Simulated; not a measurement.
# Starting-point dependence of the GW gap of CBrF3 (P2_1/c), part 2 of 2

How much of the starting functional survives in the G0W0 gap of CBrF3 (P2_1/c)?

G0W0 on several functionals, plane waves, PAW. Known limits of the many-body steps: not at the basis limit; no spin-orbit coupling; coarse k mesh.

So far. Step 2 (G0W0 on LDA): The gap on the mesh goes from 4.78 eV to 8.83 eV, a correction of +4.05 eV. Between the two edge states, bare exchange in place of the xc potential would open the gap by 9.61 eV, and correlation takes back 5.57 eV.

In doubt: masses and optical values from hybrid runs of this build are listed as unsure (step 4), which bears on the screening that GW takes from such a start.

### 3. G0W0 on PBE

The same correction from a different start measures what one shot leaves open.

This step: G0W0 on PBE, plane waves, PAW; PAW set soft_1.

File input.yaml:

```yaml
crystal:
  lattice:
    - [7.9616, 0.0, 0.0]
    - [0.0, 5.8533, 0.0]
    - [-3.0148630402, 0.0, 7.5675568613]
  atoms:
    - { symbol: C, position: [0.8019228836, 0.1087765861, 0.6875466131] }
    - { symbol: C, position: [0.1980771164, 0.6087765861, 0.8124533869] }
    - { symbol: C, position: [0.1980771164, 0.8912234139, 0.3124533869] }
    - { symbol: C, position: [0.8019228836, 0.3912234139, 0.1875466131] }
    - { symbol: Br, position: [0.6476672577, 0.8868198133, 0.741661624] }
    - { symbol: Br, position: [0.3523327423, 0.3868198133, 0.758338376] }
    - { symbol: Br, position: [0.3523327423, 0.1131801867, 0.258338376] }
    - { symbol: Br, position: [0.6476672577, 0.6131801867, 0.241661624] }
    - { symbol: F, position: [0.9620068759, 0.121725103, 0.8217929354] }
    - { symbol: F, position: [0.0379931241, 0.621725103, 0.6782070646] }
    - { symbol: F, position: [0.0379931241, 0.878274897, 0.1782070646] }
    - { symbol: F, position: [0.9620068759, 0.378274897, 0.3217929354] }
    - { symbol: F, position: [0.7241975736, 0.3156138772, 0.6613413935] }
    - { symbol: F, position: [0.2758024264, 0.8156138772, 0.8386586065] }
    - { symbol: F, position: [0.2758024264, 0.6843861228, 0.3386586065] }
    - { symbol: F, position: [0.7241975736, 0.1843861228, 0.1613413935] }
    - { symbol: F, position: [0.8298667462, 0.0478050269, 0.5413839642] }
    - { symbol: F, position: [0.1701332538, 0.5478050269, 0.9586160358] }
    - { symbol: F, position: [0.1701332538, 0.9521949731, 0.4586160358] }
    - { symbol: F, position: [0.8298667462, 0.4521949731, 0.0413839642] }
kpoints:
  mp_grid: { grid: [2, 2, 2] }
hamiltonian:
  xc: pbe
  pseudopotentials: { kind: paw, paw: { folder: soft_1 } }
scf:
  occupations: { method: fixed }
gw:
  n_empty_bands: 1052
  ecut_chi: 120.0
  qp_bands: [v4, c4]
  qp_kpoints: band_edges
  screening: { model: contour_deformation }
```

Started as:

```sh
> dft run input.yaml --threads 2 --pin off --max-ram 92160MiB --backend cuda --events-out ev --progress --plain --runs-dir out --devices 1 --max-vram 13GiB
```

Numbers of over 12 decimals in the logs are rounded to 6 here.

Output:

```text
GPUs: using 1 of 1 available (devices: 1).
[...]
GPU FFT provider: cuFFT
GPU libraries: cuBLAS 13.8.2, cuFFT 12.4.0, cuSOLVER 12.3.4
Crystal: 20 atoms, lattice volume = 352.661 Å³
Basis set: ecut = 420 eV, 6897 PW (Γ)
Bands: 84, of which v1, the nominal top of the filled ones, is band 64 counted from 1 (63 counted from 0)
Symmetry: 4 space group operations
[...]
k-points: 8
[...]
GPU buffer pool allocated for 129600 grid points (all kernels)
[...]
SCF iter   1: F=—  HF=-21834.562592 eV  |F-HF|=—  |Δ(HF+E_count)|=         —  Δρ=6.67e-2  dr2=1.39e1  ethr=3.10e-3  ⟨swp⟩=5.0  Hψ=2449  notcnv=0  defer=135
[...]
SCF iter  10: F=-21830.083603 eV  HF=-21830.083603 eV  |F-HF|=1.51e-8  |Δ(HF+E_count)|=   2.35e-7  Δρ=1.58e-6  dr2=1.13e-8  ethr=7.81e-11  ⟨swp⟩=13.2  Hψ=2983  notcnv=0
SCF 1 converged in 10 iterations: F = -21830.083603 eV  dr2 = 1.13e-8
[...]
NSCF: frozen V_eff on 8 k-points
[...]
G₀W₀ screening: q 1/8
[... further progress lines ...]
[...]
SCF converged after 10 iterations
Free energy (F): -21830.083603 eV
[...]
Internal energy: -21830.083603 eV  (E = F + TS)
E sigma→0 (E₀):  -21830.083603 eV
Fermi energy:    0.045670 eV
[...]
--- Band table (eV; the first three rows and the last of 8) ---
  k-point 0: bands = [... 60 lower, -0.1494, -0.0673, -0.0209, -0.0039, 4.9618, 5.2394, 5.4456, 5.5727, ... 16 higher]
  k-point 1: bands = [... 60 lower, -0.1213, -0.1213, -0.0167, -0.0167, 5.0731, 5.0731, 5.5605, 5.5605, ... 16 higher]
  k-point 2: bands = [... 60 lower, -0.2823, -0.2823, 0.0290, 0.0290, 5.3272, 5.3272, 5.5062, 5.5062, ... 16 higher]
  k-point 7: bands = [... 60 lower, -0.2233, -0.2233, -0.0634, -0.0634, 5.2538, 5.2538, 5.4070, 5.4070, ... 16 higher]
[...]
0    61     -0.1494   -20.7593     2.1855   -16.3667  0.8247    -2.4102    -2.3565  root
     0    62     -0.0673   -20.5510     2.0861   -16.2772  0.8250    -2.3074    -2.2549  root
     0    63     -0.0209   -20.4329     2.0490   -16.1985  0.8258    -2.2579    -2.2062  root
     0    64     -0.0039   -20.7404     2.0950   -16.4640  0.8252    -2.2366    -2.1853  root
     0    65      4.9618   -10.1963    -3.4030   -15.5359  0.8360     6.9276     6.8984  root
     0    66      5.2394   -10.7965    -3.4936   -16.3153  0.8324     7.2991     7.2645  root
     0    67      5.4456   -10.7602    -3.5188   -16.2163  0.8374     7.4150     7.3827  root
     0    68      5.5727   -11.3782    -3.6231   -17.0967  0.8291     7.7099     7.6682  root
[...]
7    65      5.2538   -10.4724    -3.4923   -15.9416  0.8346     7.2635     7.2307  root
     7    66      5.2538   -10.4724    -3.4923   -15.9416  0.8346     7.2635     7.2307  root
     7    67      5.4070   -11.0222    -3.5507   -16.6250  0.8311     7.4965     7.4591  root
     7    68      5.4070   -11.0222    -3.5507   -16.6250  0.8311     7.4965     7.4591  root
```

Elapsed: 82 s, on 1 × NVIDIA H100 80GB HBM3 (shared by 6 runs) with 2 threads of AMD EPYC 7R13 (Zen 3), shared host; peak memory 3.2 GiB; 2.4 min of CPU time.

This step gave:

| Property | Result |
| --- | --- |
| bands summed | 1116 |
| RPA ε∞ on this mesh (eigenvalues) | 1.945, 2.125, 2.158 |
| plane waves in the screening matrix | 1037 |
| q-points in the mesh | 8 |
| G0W0 gap on the mesh | 9.031 eV |
| k of the valence top | -0.5, -0.5, 0 |
| k of the conduction bottom | 0, 0, 0 |
| starting gap on the mesh | 4.916 eV |
| Z at the valence top | 0.8258 |
| Z at the conduction bottom | 0.8360 |
| least direct G0W0 gap on the computed points | 9.084 eV |

Against the run with 2×2×2 mesh, 1052 empty bands, screening to 120 eV, PAW set soft_1 files on LDA, the gap moves by +0.20 eV, while the start moved by +0.13 eV.

### 4. G0W0 on HSE06

This step: G0W0 on HSE06, plane waves, PAW; PAW set soft_1.

Changes to input.yaml since step 3:

```diff
@@ -29,3 +29,3 @@
 hamiltonian:
-  xc: pbe
+  xc: hse06
   pseudopotentials: { kind: paw, paw: { folder: soft_1 } }
```

Output:

```text
GPUs: using 1 of 1 available (devices: 1).
[...]
davidson cushion auto → on  (no smearing: the cushion is to keep the highest requested band from converging to the state above it; pin scf.eigensolver.cushion to override)
[...]
GPU FFT provider: cuFFT
GPU libraries: cuBLAS 13.8.2, cuFFT 12.4.0, cuSOLVER 12.3.4
Crystal: 20 atoms, lattice volume = 352.661 Å³
Basis set: ecut = 420 eV, 6897 PW (Γ)
[...]
0    67      6.0350   -10.0496    -3.1969   -14.7929  0.8662     7.5937     7.5813  root
     0    68      6.1888   -10.8633    -3.2925   -15.8737  0.8579     7.9231     7.9067  root
[...]
7    65      5.8136    -9.9058    -3.1791   -14.7032  0.8626     7.4452     7.4319  root
     7    66      5.8136    -9.9058    -3.1791   -14.7032  0.8626     7.4452     7.4319  root
     7    67      5.9930   -10.4947    -3.2292   -15.4114  0.8595     7.6957     7.6805  root
     7    68      5.9930   -10.4947    -3.2292   -15.4114  0.8595     7.6957     7.6805  root
[key lines of the parts left out:]
Free energy (F): -21834.807519 eV
Fermi energy:    -0.977663 eV
```

It took 3.5 min on 1 × NVIDIA H100 80GB HBM3 (shared by 6 runs) with 2 threads; peak memory 3.5 GiB.

This step gave:

* bands summed: 1116
* RPA ε∞ on this mesh (eigenvalues): 1.808, 1.941, 1.967
* plane waves in the screening matrix: 1037
* G0W0 gap on the mesh: 9.650 eV
* k of the valence top: -0.5, -0.5, 0
* k of the conduction bottom: 0, 0, 0
* starting gap on the mesh: 6.463 eV
* least direct G0W0 gap on the computed points: 9.707 eV

Against the run with 2×2×2 mesh, 1052 empty bands, screening to 120 eV, PAW set soft_1 files on PBE, the gap moves by +0.62 eV, while the start moved by +1.55 eV.

### 5. Side by side

All on the 2×2×2 mesh with 1052 empty bands and screening to 120 eV. Times are wall times on 1 × NVIDIA H100 80GB HBM3 (shared by 6 runs) with 2 threads of AMD EPYC 7R13 (Zen 3), shared host, good to a factor of about two.

| start | starting gap (eV) | shift (eV) | G0W0 gap (eV) | RPA ε∞ (harmonic mean) | Z (valence, conduction) | time |
| --- | --- | --- | --- | --- | --- | --- |
| LDA | 4.78 | +4.05 | 8.83 | 2.13 | 0.82, 0.83 | 48 s |
| PBE | 4.92 | +4.11 | 9.03 | 2.07 | 0.83, 0.84 | 82 s |
| HSE06 | 6.46 | +3.19 | 9.65 | 1.90 | 0.85, 0.86 | 3.5 min |

The parts of the quasiparticle energy at the two band edges (eV; QP = start + Σx + Σc − Vxc):

| run | edge | start | Σx | Σc | Vxc | Z | QP |
| --- | --- | --- | --- | --- | --- | --- | --- |
| LDA | valence top | -0.22 | -20.62 | 2.05 | -16.63 | 0.82 | -2.15 |
| LDA | conduction bottom | 4.57 | -10.07 | -3.52 | -15.70 | 0.83 | 6.68 |
| PBE | valence top | 0.05 | -20.65 | 2.06 | -16.41 | 0.83 | -2.13 |
| PBE | conduction bottom | 4.96 | -10.20 | -3.40 | -15.54 | 0.84 | 6.90 |
| HSE06 | valence top | -0.98 | -20.54 | 1.66 | -17.29 | 0.85 | -2.57 |
| HSE06 | conduction bottom | 5.49 | -9.66 | -3.10 | -14.37 | 0.86 | 7.08 |

For a hybrid start, Vxc holds its share of exact exchange.

### 6. Results

```json
{
  "G0W0@LDA": "8.83 eV (start 4.78 eV)",
  "G0W0@PBE": "9.03 eV (start 4.92 eV)",
  "G0W0@HSE06": "9.65 eV (start 6.46 eV)",
  "known limits": "not at the basis limit; no spin-orbit coupling; coarse k mesh"
}
```

The starting gaps span 1.68 eV and the G0W0 gaps 0.82 eV. Between LDA and HSE06, 0.82 eV of the 1.68 eV survives, 49 %. HSE06 screens less than LDA (ε∞ 1.90 against 2.13). Of the 0.82 eV by which its G0W0 gap is higher, the correlation part gives +0.80 eV, and exchange with the one-particle terms, which follow the orbitals, +0.02 eV. The smallest correction, +3.19 eV, is on HSE06, the start nearest to reproducing itself. Bands and cutoff are finite, so the gap is not at the basis limit. The miss can reach some tenths of an eV and take either sign; the mesh is an error of its own. The 2×2×2 mesh is coarse for this cell (its supercell is 12 Å along the shortest edge). The RPA ε∞ on it, from the LDA start, is 2.00, 2.18 and 2.21; such meshes misread the long-range screening, most where the gap is narrow. The many-body steps are scalar-relativistic: spin-orbit coupling is not in them.

[Paths, hosts, dates, memory and timing lines, banners, echoed tables and standing remarks are left out of the program output.]

[Logs are printed without paths, hosts, clocks, repeated set-up lines and the standing remarks that a program may print on its own settings, such as how far it seeks lower states.]

[Runs of the session that timed out or met a known fault of the program may be left out.]

[Cells called generated may have been cut or substituted from an entry of the Crystallography Open Database or the Materials Project.]

[Hosts, paths, dates, database ids (printed as entryN), source tags and the programs' standing remarks are cut or masked in the printed files.]
